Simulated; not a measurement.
# Pt (Fm-3m) as a conductor: channels at the Fermi level

Aim: how many channels does Pt (Fm-3m) offer at the Fermi level, and how does that depend on direction?

Main program and level: unnamed code; plane-wave DFT, r2SCAN, PAW files; ballistic transport by layer matching (Landauer), zero bias.

This is a report of a sequence of runs, with most program output left out.

## Step 1: Set-up

Symmetry: Fm-3m, No. 225, cubic system. The conventional cell has a = 3.922 Å, b = 3.922 Å, c = 3.922 Å, α = 90.00°, β = 90.00°, γ = 90.00°. Nearest to Pt lie 12 Pt at 2.77 Å.

## Step 2: Ground state

A single point of the primitive cell comes first: the pressure and the density of states show where the cell and the Fermi level stand, and the states by energy give velocity sums over the whole Fermi surface.

Contents of input.yaml:

```yaml
crystal:
  lattice:
    - [0.0, 1.9609, 1.9609]
    - [1.9609, 0.0, 1.9609]
    - [1.9609, 1.9609, 0.0]
  atoms:
    - { symbol: Pt, position: [0.0, 0.0, 0.0] }
hamiltonian:
  xc: r2scan
scf:
  occupations: { method: methfessel_paxton, width: 0.1 }
kpoints:
  mp_grid: { grid: [18, 18, 18] }
output:
  states_by_energy: { minimum_broadening: 0.025 }
  dos: { projected: false, e_range: [-8, 6], de: 0.05 }
  forces: true
  stress: true
```

Run with:

```
dft run input.yaml --threads 2 --pin off --max-ram 4096MiB --backend cpu --events-out ev --progress --plain --runs-dir out
```

Elapsed: 5.2 min, on 2 threads of Arm Neoverse N1, shared host; peak memory 0.99 GiB.

This step gave:

* free energy: -12536.7805 eV
* energy at zero smearing: -12536.7803 eV
* Fermi energy: 23.14 eV
* pressure: 3.881 GPa

The density of states has structure finer than the step of the table below, so its rows give means over 0.5 eV, whole bins alone (the curve runs from -8 to 6 eV). Peaks (eV: height): -6.50: 1.49, -3.50: 2.67, -2.95: 1.43, -2.05: 1.75, -0.10: 2.08.

Cut short of the highest computed levels, where the bands run out. The density of states by energy, zero at the Fermi level; means over each step:

| energy (eV) | density of states (states/eV a cell) |
| --- | --- |
| -7.5 | 0.430 |
| -7.0 | 0.898 |
| -6.5 | 1.39 |
| -6.0 | 1.27 |
| -5.5 | 0.923 |
| -5.0 | 1.31 |
| -4.5 | 1.39 |
| -4.0 | 1.73 |
| -3.5 | 1.95 |
| -3.0 | 1.22 |
| -2.5 | 1.21 |
| -2.0 | 1.42 |
| -1.5 | 1.12 |
| -1.0 | 1.06 |
| -0.5 | 1.28 |
| 0.0 | 1.66 |
| 0.5 | 0.534 |
| 1.0 | 0.259 |
| 1.5 | 0.261 |
| 2.0 | 0.261 |
| 2.5 | 0.265 |
| 3.0 | 0.257 |
| 3.5 | 0.250 |
| 4.0 | 0.240 |
| 4.5 | 0.227 |
| 5.0 | 0.217 |
| 5.5 | 0.201 |

The pressure of 3.9 GPa shows that this functional would expand the cell, by an amount that the stiffness sets; the lattice is kept as given.

## Step 3: Current along the normal of (100)

The cell is set up so that its first two vectors span the (100) plane. A perfect crystal passes every channel, so the count of right-moving states at the Fermi level is the result. The mesh across the current, 30×30, is finer than the density's, because channels open and close sharply across the zone. Energies from -0.27 to 0.27 eV in steps of 0.036 eV cover the slope of the Fermi function at 300 K, so the program can form a conductance.

System of this step: Pt. The structure is cubic, space group Fm-3m (No. 225). The conventional cell has a = 3.922 Å, b = 3.922 Å, c = 3.922 Å, α = 90.00°, β = 90.00°, γ = 90.00°. Pt has 12 Pt at 2.77 Å nearest. built on the (1 0 0) plane.

Contents of input.yaml:

```yaml
crystal:
  lattice:
    - [2.7731313745, 0.0, 0.0]
    - [0.0, 2.7731313745, 0.0]
    - [0.0, 0.0, 3.9218]
  atoms:
    - { symbol: Pt, position: [0.0, 0.0, 0.0] }
    - { symbol: Pt, position: [0.5, 0.5, 0.5] }
hamiltonian:
  xc: r2scan
scf:
  occupations: { method: methfessel_paxton, width: 0.1 }
kpoints:
  mp_grid: { grid: [14, 14, 10] }
output:
  transmission:
    leads: [[0, 0]]
    kmesh: [30, 30]
    e_range: [-0.27, 0.27]
    de: 0.036
```

Run time: 3.5 min. Hardware: 2 threads; peak memory 0.44 GiB; 5.9 min of CPU time.

This step gave:

| Quantity | Value |
| --- | --- |
| free energy | -25073.5759 eV |
| energy at zero smearing | -25073.5762 eV |
| Fermi energy | 23.12 eV |
| cell area | 7.690 Å² |
| ballistic conductance of the lead | 2.09e15 S/m² |
| estimated errors of the lead's conductance | 0, 3.3, 0.8 % (band edges, k-mesh, distance from neutral) |
| lead conductance per cell | 2.070 G₀ |

Per spin. The open channels, zone mean, lead by energy, zero at the Fermi level:

| energy (eV) | open channels, zone mean, lead |
| --- | --- |
| -0.270 | 2.36 |
| -0.234 | 2.36 |
| -0.198 | 2.42 |
| -0.162 | 2.42 |
| -0.126 | 2.43 |
| -0.090 | 2.32 |
| -0.054 | 2.15 |
| -0.018 | 2.13 |
| 0.018 | 2.05 |
| 0.054 | 1.89 |
| 0.090 | 1.73 |
| 0.126 | 1.57 |
| 0.162 | 1.49 |
| 0.198 | 1.41 |
| 0.234 | 1.34 |
| 0.270 | 1.26 |

Open channels over k1 and k2. At -0.0180 eV from the Fermi level (the log's summary may quote the solved energy on the other side of it).

Ten even steps from '_' (0.00) to '@' (4.00), each cell a mean:
```
++==::__++####@@@@%%%%%%####%%**%%####%%%%%%@@@@####++__::==
::....::**======++::::::::::##@@##::::::::::++======**::....
__==**============--::..::::######::::..::--============**==
**####::==============--::==######==::--==============::####
@@%%##::================--##########--================::##%%
@@@@%%::==================++######++==================::%%@@
@@@@==__--==========================================--__==@@
@@@@==__::--======================================--::__==@@
++@@__==::::--++==============================++--::::==__@@
==@@::##====####**==========******==========**####====##::@@
==**%%@@##########==========######==========##########@@%%**
++@@--%%****####**==========******==========**####****%%--@@
==@@__==::::==**==============================**==::::==__@@
%%@@--__::::======================================::::__--@@
@@@@==__--==========================================--__==@@
@@@@##..====================******====================..##@@
@@@@##::==================##########==================::##@@
######::==============--::++######++::--==============::####
..++##==============--::::::######::::::--==============##++
______--++------==......----%%@@%%----......==------++--____
==--::__**####%%@@######====######====######@@%%####**__::--
======__..++@@@@@@@@@@@@******==******@@@@@@@@@@@@++..__====
```
Columns: k1 (b1) from -0.5 to 0.467; rows upwards: k2 (b2) from -0.5 to 0.467.

K parallel (0, 0); listed up to 1.5 Å⁻¹. Im kz of the slowest decaying states against energy, zero at the Fermi level:

| energy (eV) | decay 1 (Å⁻¹) | decay 2 (Å⁻¹) | decay 3 (Å⁻¹) |
| --- | --- | --- | --- |
| -0.270 | 0.554 | 0.757 | - |
| -0.234 | 0.560 | 0.759 | - |
| -0.198 | 0.566 | 0.761 | - |
| -0.162 | 0.572 | 0.763 | - |
| -0.126 | 0.577 | 0.765 | - |
| -0.090 | 0.583 | 0.767 | - |
| -0.054 | 0.588 | 0.769 | - |
| -0.018 | 0.121 | 0.594 | 0.770 |
| 0.018 | 0.184 | 0.599 | 0.772 |
| 0.054 | 0.229 | 0.604 | 0.774 |
| 0.090 | 0.266 | 0.609 | 0.775 |
| 0.126 | 0.298 | 0.614 | 0.777 |
| 0.162 | 0.326 | 0.619 | 0.779 |
| 0.198 | 0.352 | 0.624 | 0.780 |
| 0.234 | 0.376 | 0.629 | 0.782 |
| 0.270 | 0.398 | 0.634 | 0.783 |

The program's largest error estimate for it is 3.3 %, from the k-mesh.

By hand: G/A = G0 N/A = 7.748×10⁻⁵ S × 2.070 / 7.690×10⁻²⁰ m² = 2.09×10¹⁵ S/m², with N the thermal mean of the channels per spin.

## Step 4: Current along the normal of (110)

The cell is set up so that its first two vectors span the (110) plane. A perfect crystal passes every channel, so the count of right-moving states at the Fermi level is the result.

This run holds the same structure in another cell (b 2.773 → 3.922 Å, c 3.922 → 2.773 Å).

Contents of input.yaml:

```yaml
crystal:
  lattice:
    - [2.7731313745, 0.0, 0.0]
    - [0.0, 3.9218, 0.0]
    - [0.0, 0.0, 2.7731313745]
  atoms:
    - { symbol: Pt, position: [0.0, 0.0, 0.0] }
    - { symbol: Pt, position: [0.5, 0.5, 0.5] }
hamiltonian:
  xc: r2scan
scf:
  occupations: { method: methfessel_paxton, width: 0.1 }
kpoints:
  mp_grid: { grid: [14, 10, 14] }
output:
  transmission:
    leads: [[0, 0]]
    kmesh: [30, 22]
    e_range: [-0.27, 0.27]
    de: 0.036
```

Wall time 11 min (2 threads); peak memory 0.44 GiB; 20 min of CPU time.

This step gave:

* cell area: 10.88 Å²
* ballistic conductance of the lead: 2.07e15 S/m²
* estimated errors of the lead's conductance: 0, 2.9, 0.6 % (band edges, k-mesh, distance from neutral)
* lead conductance per cell: 2.906 G₀

Per spin. Table of open channels, zone mean, lead by energy, zero at the Fermi level:

| energy (eV) | open channels, zone mean, lead |
| --- | --- |
| -0.270 | 3.27 |
| -0.234 | 3.29 |
| -0.198 | 3.29 |
| -0.162 | 3.3 |
| -0.126 | 3.25 |
| -0.090 | 3.16 |
| -0.054 | 3.08 |
| -0.018 | 3.03 |
| 0.018 | 2.88 |
| 0.054 | 2.59 |
| 0.090 | 2.47 |
| 0.126 | 2.28 |
| 0.162 | 2.19 |
| 0.198 | 2.06 |
| 0.234 | 1.93 |
| 0.270 | 1.86 |

Open channels over k1 and k2. At -0.0180 eV from the Fermi level (the log's summary may quote the solved energy on the other side of it).

Ten even steps from '0' (0.00) to '9' (6.00):
```
686663111336666666663311136668
986663331166666666666113336668
993666336655666666655663366639
336566666665536663556666666563
336556666666356665366666665563
333355666663365656336666655333
333355566636666566663666555333
333355553333333533333335555333
333355553333335553333335555333
663355555333335553333355555336
666655555333335553333355555666
663355555333335553333355555336
333355553333335553333335555333
333355553333333533333335555333
333355566636666566663666555333
333355666663365656336666655333
336556666666356665366666665563
336566666665536663556666666563
993666336655666666655663366639
986663331166666666666113336668
686663111336666666663311136668
666330333333666666633333303366
```
Columns: k1 (b1) from -0.5 to 0.467; rows upwards: k2 (b2) from -0.5 to 0.455.

K parallel (0, 0); listed up to 1.5 Å⁻¹. The Im kz of the slowest decaying states by energy, zero at the Fermi level:

| energy (eV) | decay 1 (Å⁻¹) | decay 2 (Å⁻¹) | decay 3 (Å⁻¹) | decay 4 (Å⁻¹) |
| --- | --- | --- | --- | --- |
| -0.270 | 0.502 | 0.604 | 0.752 | 1.14 |
| -0.234 | 0.502 | 0.609 | 0.754 | 1.14 |
| -0.198 | 0.503 | 0.614 | 0.755 | 1.14 |
| -0.162 | 0.503 | 0.619 | 0.756 | 1.14 |
| -0.126 | 0.503 | 0.623 | 0.758 | 1.15 |
| -0.090 | 0.504 | 0.628 | 0.759 | 1.15 |
| -0.054 | 0.504 | 0.632 | 0.761 | 1.15 |
| -0.018 | 0.0671 | 0.504 | 0.637 | 0.762 |
| 0.018 | 0.102 | 0.505 | 0.641 | 0.763 |
| 0.054 | 0.127 | 0.505 | 0.645 | 0.765 |
| 0.090 | 0.147 | 0.505 | 0.649 | 0.766 |
| 0.126 | 0.165 | 0.505 | 0.653 | 0.767 |
| 0.162 | 0.181 | 0.506 | 0.657 | 0.768 |
| 0.198 | 0.195 | 0.506 | 0.661 | 0.770 |
| 0.234 | 0.208 | 0.506 | 0.664 | 0.771 |
| 0.270 | 0.221 | 0.506 | 0.668 | 0.772 |

The ballistic conductance of the lead is 2.1e15 S/m², 0.74 % under the 2.1e15 S/m² of the last finished run, within the error estimates, leads' steps apart, of 3.3 and 2.9 %.

## Step 5: Current along the normal of (111)

The cell is set up so that its first two vectors span the (111) plane. A perfect crystal passes every channel, so the count of right-moving states at the Fermi level is the result.

System of this step: Pt. The structure is cubic, space group Fm-3m (No. 225). Conventional cell: a = 3.922 Å, b = 3.922 Å, c = 3.922 Å, α = 90.00°, β = 90.00°, γ = 90.00°. Nearest to Pt lie 12 Pt at 2.77 Å. built on the (1 1 1) plane.

Contents of input.yaml:

```yaml
crystal:
  lattice:
    - [2.7731313745, 0.0, 0.0]
    - [-1.3865656872, 2.4016022183, 0.0]
    - [0.0, 0.0, 6.7927568571]
  atoms:
    - { symbol: Pt, position: [0.0, 0.0, 0.0] }
    - { symbol: Pt, position: [0.3333333333, 0.6666666667, 0.3333333333] }
    - { symbol: Pt, position: [0.6666666667, 0.3333333333, 0.6666666667] }
hamiltonian:
  xc: r2scan
scf:
  occupations: { method: methfessel_paxton, width: 0.1 }
kpoints:
  mp_grid: { grid: [16, 16, 6] }
output:
  transmission:
    leads: [[0, 0]]
    kmesh: [34, 34]
    e_range: [-0.27, 0.27]
    de: 0.036
```

It took 6.3 min on 2 threads; peak memory 0.54 GiB; 7 min of CPU time.

This step gave:

```yaml
free_energy: -37610.3476 eV
energy_at_zero_smearing: -37610.3473 eV
fermi_energy: 23.11 eV
cell_area: 6.660 Å²
estimated_errors_of_the_lead_s_conductance: 0, 3.4, 1 % (band edges, k-mesh, distance from neutral)
lead_conductance_per_cell: 1.775 G₀
```

Per spin. The open channels, zone mean, lead by energy, zero at the Fermi level:

| energy (eV) | open channels, zone mean, lead |
| --- | --- |
| -0.270 | 1.93 |
| -0.234 | 1.93 |
| -0.198 | 1.98 |
| -0.162 | 1.94 |
| -0.126 | 1.98 |
| -0.090 | 1.95 |
| -0.054 | 1.93 |
| -0.018 | 1.84 |
| 0.018 | 1.72 |
| 0.054 | 1.59 |
| 0.090 | 1.52 |
| 0.126 | 1.37 |
| 0.162 | 1.29 |
| 0.198 | 1.19 |
| 0.234 | 1.18 |
| 0.270 | 1.09 |

Open channels over k1 and k2. At -0.0180 eV from the Fermi level (the log's summary may quote the solved energy on the other side of it).

Values, 12 rows by 16 columns, each cell a mean:
```
1.88 2.53 2.01 2.00 2.19 2.11 2.00 2.14 2.28 1.96 1.46 1.51 2.02 1.89 1.39 1.66
1.98 2.10 2.17 2.35 2.20 1.78 2.17 2.21 2.07 2.10 1.90 1.52 1.60 0.63 1.55 1.62
1.68 2.19 2.35 2.00 1.86 1.18 1.05 1.95 2.01 2.26 2.21 1.96 1.76 1.37 1.52 2.15
1.87 2.50 1.82 1.26 1.83 1.94 1.15 1.72 2.00 1.52 1.38 2.39 1.99 1.88 1.29 1.56
2.00 2.12 2.14 1.16 1.13 1.37 1.83 1.71 1.96 1.10 1.04 1.34 2.33 2.11 1.88 1.71
1.67 2.53 2.10 2.00 2.00 1.76 1.83 2.00 1.98 1.71 1.90 2.00 2.00 2.24 2.19 2.04
1.69 2.10 2.10 2.24 1.91 1.71 1.39 1.66 2.00 1.96 1.46 1.60 1.71 1.95 2.45 2.02
1.94 1.31 1.92 2.11 2.09 1.08 1.00 1.75 1.94 1.31 1.82 1.51 1.06 1.17 2.40 2.00
1.65 1.60 1.67 1.96 2.03 2.21 1.65 1.97 1.99 1.36 1.37 1.95 1.81 1.53 2.56 2.19
1.86 1.92 0.75 1.30 1.92 1.98 2.23 2.24 2.00 1.65 1.04 1.32 2.00 2.00 2.46 2.01
1.94 1.18 1.46 1.25 1.72 1.32 1.92 1.97 2.40 2.47 2.20 2.38 2.37 2.35 2.40 1.94
1.48 1.71 1.76 2.04 1.65 1.71 1.83 1.81 1.79 1.88 2.00 2.04 1.74 2.00 1.86 2.11
```
Columns: k1 (b1) from -0.5 to 0.471; rows upwards: k2 (b2) from -0.5 to 0.471.

K parallel (0, 0); listed up to 1.5 Å⁻¹. The Im kz of the slowest decaying states by energy, zero at the Fermi level:

| energy (eV) | decay 1 (Å⁻¹) | decay 2 (Å⁻¹) | decay 3 (Å⁻¹) | decay 4 (Å⁻¹) |
| --- | --- | --- | --- | --- |
| -0.270 | 0.703 | 0.763 | - | - |
| -0.234 | 0.0311 | 0.708 | 0.764 | - |
| -0.198 | 0.0466 | 0.713 | 0.766 | - |
| -0.162 | 0.0580 | 0.718 | 0.767 | - |
| -0.126 | 0.0674 | 0.723 | 0.769 | - |
| -0.090 | 0.0755 | 0.728 | 0.770 | - |
| -0.054 | 0.0826 | 0.732 | 0.772 | - |
| -0.018 | 0.0891 | 0.737 | 0.773 | - |
| 0.018 | 0.0951 | 0.741 | 0.775 | - |
| 0.054 | 0.0504 | 0.101 | 0.746 | 0.776 |
| 0.090 | 0.0966 | 0.106 | 0.750 | 0.777 |
| 0.126 | 0.111 | 0.127 | 0.754 | 0.779 |
| 0.162 | 0.115 | 0.151 | 0.758 | 0.780 |
| 0.198 | 0.119 | 0.171 | 0.762 | 0.781 |
| 0.234 | 0.123 | 0.189 | 0.766 | 0.782 |
| 0.270 | 0.127 | 0.205 | 0.770 | 0.784 |

The ballistic conductance of the lead is 2.1e15 S/m², 0.23 % under the 2.1e15 S/m² of the last finished run, within the error estimates, leads' steps apart, of 2.9 and 3.4 %.

[end of part 1 of 2]

[Logs are printed without paths, hosts, clocks, repeated set-up lines and the standing remarks that a program may print on its own settings, such as how far it seeks lower states.]

[Hosts, paths, dates, database ids (printed as entryN), source tags and the programs' standing remarks are cut or masked in the printed files.]
